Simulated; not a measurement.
**The antisite Se_Cd in CdSe (F-43m) at charge +2**

One charge state (+2) of a antisite in CdSe (F-43m), run in a cell of 54 host atoms with 1 Cd taken out and 1 Se put in.

Method: plane-wave PAW DFT, r2SCAN and PBEsol; relaxation and single points of a defect supercell at fixed charge in a uniform background.

Report form: the programs' logs are mostly left out.

**1. Starting point**

The cell holds 54 atoms: 26 Cd and 28 Se. Cell: a = 13.013 Å, b = 13.013 Å, c = 13.013 Å, α = 60.0°, β = 60.0°, γ = 60.0°. It derives from CdSe (space group F-43m). Nearest the centre at fractional (0.333, 0.667, 0.667): Se35 at 0.00 Å, Se30 at 2.66 Å, Se36 at 2.66 Å, Se18 at 2.66 Å, Se34 at 2.66 Å, Cd25 at 4.34 Å, Cd53 at 4.34 Å, Cd21 at 4.34 Å. The cell carries charge +2.

As a file:

```xyz
54
Lattice="0.0000 9.2014 9.2014 9.2014 0.0000 9.2014 9.2014 9.2014 0.0000" Properties=species:S:1:pos:R:3 pbc="T T T"
Cd    0.0000    0.0000    0.0000
Se    1.5336    1.5336    1.5336
Cd    3.0671    3.0671    0.0000
Se    4.6007    4.6007    1.5336
Cd    6.1343    6.1343    0.0000
Se    7.6678    7.6678    1.5336
Cd    3.0671    0.0000    3.0671
Se    4.6007    1.5336    4.6007
Cd    6.1343    3.0671    3.0671
Se    7.6678    4.6007    4.6007
Cd    9.2014    6.1343    3.0671
Se   10.7350    7.6678    4.6007
Cd    6.1343    0.0000    6.1343
Se    7.6678    1.5336    7.6678
Cd    9.2014    3.0671    6.1343
Se   10.7350    4.6007    7.6678
Cd   12.2685    6.1343    6.1343
Se   13.8021    7.6678    7.6678
Cd    0.0000    3.0671    3.0671
Se    1.5336    4.6007    4.6007
Cd    3.0671    6.1343    3.0671
Se    4.6007    7.6678    4.6007
Cd    6.1343    9.2014    3.0671
Se    7.6678   10.7350    4.6007
Cd    3.0671    3.0671    6.1343
Se    4.6007    4.6007    7.6678
Cd    6.1343    6.1343    6.1343
Se    7.6678    7.6678    7.6678
Cd    9.2014    9.2014    6.1343
Se   10.7350   10.7350    7.6678
Cd    6.1343    3.0671    9.2014
Se    7.6678    4.6007   10.7350
Cd    9.2014    6.1343    9.2014
Se   10.7350    7.6678   10.7350
Se   12.2685    9.2014    9.2014
Se   13.8021   10.7350   10.7350
Cd    0.0000    6.1343    6.1343
Se    1.5336    7.6678    7.6678
Cd    3.0671    9.2014    6.1343
Se    4.6007   10.7350    7.6678
Cd    6.1343   12.2685    6.1343
Se    7.6678   13.8021    7.6678
Cd    3.0671    6.1343    9.2014
Se    4.6007    7.6678   10.7350
Cd    6.1343    9.2014    9.2014
Se    7.6678   10.7350   10.7350
Cd    9.2014   12.2685    9.2014
Se   10.7350   13.8021   10.7350
Cd    6.1343    6.1343   12.2685
Se    7.6678    7.6678   13.8021
Cd    9.2014    9.2014   12.2685
Se   10.7350   10.7350   13.8021
Cd   12.2685   12.2685   12.2685
Se   13.8021   13.8021   13.8021
```

Screening for the image-charge correction: ε∞ = 8.43, ε0 = 12.20, computed on the host (DFPT, PBEsol, on the r2SCAN cell), and a cell off the functional's own equilibrium shifts the ionic part.

The cell's shortest repeat is 13.0 Å.

**2. Geometry, r2SCAN**

Each atom starts 0.05 Å or so off its site in a random direction: a symmetric start keeps its symmetry, and would miss off-centre moves and Jahn–Teller distortions. Forces are taken at one point at (¼, ¼, ¼). The cell holds 2 electrons fewer than the neutral one, with a uniform background that keeps it neutral on the whole.

The input, qp2.relax/input.yaml:

```yaml
crystal:
  lattice:
    - [0.0, 3.06713685, 3.06713685]
    - [3.06713685, 0.0, 3.06713685]
    - [3.06713685, 3.06713685, 0.0]
  atoms:
    - { symbol: Cd, position: [0.0, 0.0, 0.0] }
    - { symbol: Se, position: [0.25, 0.25, 0.25] }
  supercell: [3, 3, 3]
  defects: [{ substitution: { at: 34, symbol: Se } }]
total_charge: 2
basis:
  ecutwfc: 500
  xc_grid: 2
hamiltonian:
  xc: r2scan
  pseudopotentials: { kind: paw, paw: { folder: soft_1 } }
kpoints:
  mp_grid: { grid: [1, 1, 1], shift: [0.25, 0.25, 0.25] }
scf:
  occupations: { method: fixed }
  max_iter: 60
output:
  forces: true
  charged_corrections: { epsilon: 8.43, static_epsilon: 12.2 }
relax:
  f_tol: 0.02
  max_steps: 80
  random_displacement: { amplitude: 0.05, seed: 2547 }
checkpoint:
  write: "../qp2.relax.run"
  compress: false
  write_wavefunctions: true
  write_every: 100000
```

Launch:

```sh
$ dft run input.yaml --threads 32 --pin off --max-ram 56524MiB --backend cuda --events-out ev --progress --plain --runs-dir out --max-vram 78GiB
```

Wall time 9.4 s (1 × NVIDIA GB200 with 32 threads of Arm Neoverse V2, shared host); peak memory 2.8 GiB.

The steps of the relaxation:

```csv
step,energy less that of the first step (eV),largest force component (eV/Å)
1,0.0000,0.7295
2,-0.6503,0.6928
3,-0.8777,0.3066
4,-0.9342,0.0977
5,-0.9350,0.1083
6,-0.9418,0.0206
7,-0.9423,0.0089
```

The atoms that moved most (Å, from the sites as typed, ahead of the random displacement, the mean shift of all atoms taken out):

```csv
atom,dx,dy,dz,length
Se36,-0.180,-0.178,-0.181,0.311
Cd53,-0.156,0.065,0.067,0.181
Cd23,0.065,-0.155,0.067,0.181
Cd31,0.066,0.065,-0.154,0.179
Cd25,0.066,0.060,-0.064,0.110
Cd13,0.062,0.062,-0.065,0.109
Cd47,-0.060,0.059,0.064,0.106
Cd51,-0.065,0.058,0.060,0.105
```

The largest force component ends at 0.0089 eV/Å, within the tolerance of 0.02 eV/Å. The energy fell by 0.94 eV, counted from the randomly displaced start.

Neighbours of Se35 at the end:

```csv
atom,distance (Å)
Se36,2.388
Se30,2.650
Se18,2.655
Se34,2.670
Cd29,4.326
Cd17,4.328
Cd33,4.332
Cd47,4.422
Cd25,4.423
Cd5,4.425
Cd13,4.426
Cd21,4.427
Cd51,4.429
Cd31,4.465
Cd53,4.468
Cd23,4.469
```

Among the atoms that came to bonding distance: Se36–Se35 2.39 Å (from 2.66).

**3. Levels and charges at this geometry**

The relaxed structure is kept and the sampling changed to a 2×2×2 shifted mesh. This run also reports how far each state near the gap is spread.

The sampling is now a 2×2×2 shifted mesh.

The input, qp2.point/input.yaml:

```yaml
crystal:
  checkpoint: "../qp2.relax.run"
  host: checkpoint
total_charge: 2
basis:
  ecutwfc: 500
  xc_grid: 2
hamiltonian:
  xc: r2scan
  pseudopotentials: { kind: paw, paw: { folder: soft_1 } }
kpoints:
  mp_grid: { grid: [2, 2, 2], shift: [0.5, 0.5, 0.5] }
scf:
  occupations: { method: fermi_dirac, width: 0.01 }
  max_iter: 60
output:
  forces: true
  eigenvalues: true
  charged_corrections:
    epsilon: 8.43
    static_epsilon: 12.2
    defect_position: [0.333333, 0.666667, 0.666667]
  eigenstates: { localisation: true }
  populations: true
checkpoint:
  read: "../qp2.relax.run"
  write: "../qp2.point.run"
  compress: false
  write_wavefunctions: false
  write_every: 100000
```

Elapsed: 7.3 s, on 1 × NVIDIA GB200 with 32 threads; peak memory 3.8 GiB; 76 s of CPU time.

Under r2SCAN at a 2×2×2 shifted mesh the largest force component on this structure is 0.18 eV/Å, so it isn't at rest in these settings.

States next to the filling edge at the first k-point, on the run's own zero (eigenstates.tsv). The participation number counts the atoms that a state is spread over, of 54; bands count from 0.

```csv
spin,band,energy (eV),occupation,participation,largest share on,share
both,477,6.044,2.00,31.5,Se2,0.05
both,478,6.076,2.00,35.3,Se34,0.07
both,479,6.173,2.00,34.8,Se38,0.06
both,480,6.174,2.00,34.7,Se38,0.06
both,481,6.523,2.00,31.8,Se40,0.06
both,482,6.524,2.00,31.8,Se44,0.06
both,483,7.621,0.00,5.4,Se35,0.33
both,484,7.648,0.00,5.3,Se35,0.33
both,485,8.091,0.00,6.7,Se35,0.28
both,486,8.324,0.00,40.5,Se36,0.08
both,487,9.396,0.00,43.5,Cd17,0.04
```

Under r2SCAN at the first k-point of a 2×2×2 shifted mesh, the highest filled state is spread over 32 of 54 atoms, and the lowest empty one, 1.10 eV above it, is spread over 5 of 54 atoms.

**4. Single point on the relaxed structure, PBEsol**

PBEsol on the same structure is run to see how far the result rests on the functional, though not on the errors that semilocal functionals share.

The input, qp2.pbesol/input.yaml:

```yaml
crystal:
  checkpoint: "../qp2.relax.run"
  host: checkpoint
total_charge: 2
basis:
  ecutwfc: 420
  xc_grid: 2
hamiltonian:
  xc: pbesol
  pseudopotentials: { kind: paw, paw: { folder: soft_1 }, xc_functional: pbe }
kpoints:
  mp_grid: { grid: [2, 2, 2], shift: [0.5, 0.5, 0.5] }
scf:
  occupations: { method: fermi_dirac, width: 0.01 }
  max_iter: 60
output:
  forces: true
  eigenvalues: true
  charged_corrections:
    epsilon: 8.43
    static_epsilon: 12.2
    defect_position: [0.333333, 0.666667, 0.666667]
checkpoint:
  write: "../qp2.pbesol.run"
  compress: false
  write_wavefunctions: false
  write_every: 100000
```

Wall time 3.9 s (1 × NVIDIA GB200 with 32 threads); peak memory 1.5 GiB; 12 s of CPU time.

Under PBEsol at a 2×2×2 shifted mesh the largest force component on this structure is 0.26 eV/Å, so it isn't at rest in these settings. Filled and empty levels lie 0.81 eV apart.

From the caveats of place-levels on the r2SCAN run of this state at a 2×2×2 shifted mesh, each cut to its opening words:

- charge +2: it parts from the run that its charge is read beside by 2 carriers, of which the mean alone is read, by its potential at epsilon 8.43, taken for that of held [...]
- charge +2: its alignment with the host at atomic sites is doubtful: the mean over the far sites moves by -0.1036 eV from their farther parts to their nearer, more than [...]

**5. Summary of results**

```json
{"charge": "+2", "total moment": "none, the run has no spin polarisation", "energy gained in the first finished relaxation of this state as set up": "0.94 eV, from the randomly displaced start", "largest displacement from the ideal sites (r2SCAN)": "0.31 Å", "neighbours of Se35 (r2SCAN)": "Se 2.39, Se 2.65, Se 2.66, Se 2.67, Cd 4.33, Cd 4.33, Cd 4.33 Å", "move of Se35 off its site": "0.04 Å", "highest filled state at the first k-point": "spread over 32 of 54 atoms", "lowest empty state at the first k-point": "1.10 eV above it, spread over 5 of 54 atoms"}
```

In words: At charge +2 the cell relaxes by 0.94 eV from its start (a figure that depends in part on that start) in its first finished relaxation; after the last one (r2SCAN) atoms stand up to 0.31 Å from the ideal sites; at the first k-point the highest filled state is spread over 32 of 54 atoms and the lowest empty one lies 1.10 eV above it. place-levels (r2SCAN) holds charge +2 at 0 μB, and puts (+2/+1) at 0.00 eV above the valence top, with a gap of 1.03 eV. The energy fell by 0.942 eV from the randomly displaced start; against the sites as typed, Se36 ends farthest off, by 0.31 Å, once the mean shift is taken out. Under r2SCAN at a 2×2×2 shifted mesh the largest force component on this structure is 0.18 eV/Å, so it isn't at rest in these settings. Against a neutral run at the same places, place-levels reads the difference in charge as narrow (1.59 Å where it is widest against the cell, wide from 1.84 Å); the carrier so read can be that of either run. Keep in mind: r2SCAN makes the gap too small and tends to spread out bound carriers; spin–orbit coupling, which can matter with heavy atoms, is left out; force components of up to 0.18 eV/Å remain in a run at the final settings.

[Logs are printed without paths, hosts, clocks, repeated set-up lines and the standing remarks that a program may print on its own settings, such as how far it seeks lower states.]

[Hosts, paths, dates, database ids (printed as entryN), source tags and the programs' standing remarks are cut or masked in the printed files.]

[A defect's name tells the site on which it was built; relaxed atoms can leave that site.]

[For some hosts the program warned that the k-mesh of the response run may be too coarse for force constants and the static dielectric constant; such warnings are not shown here.]
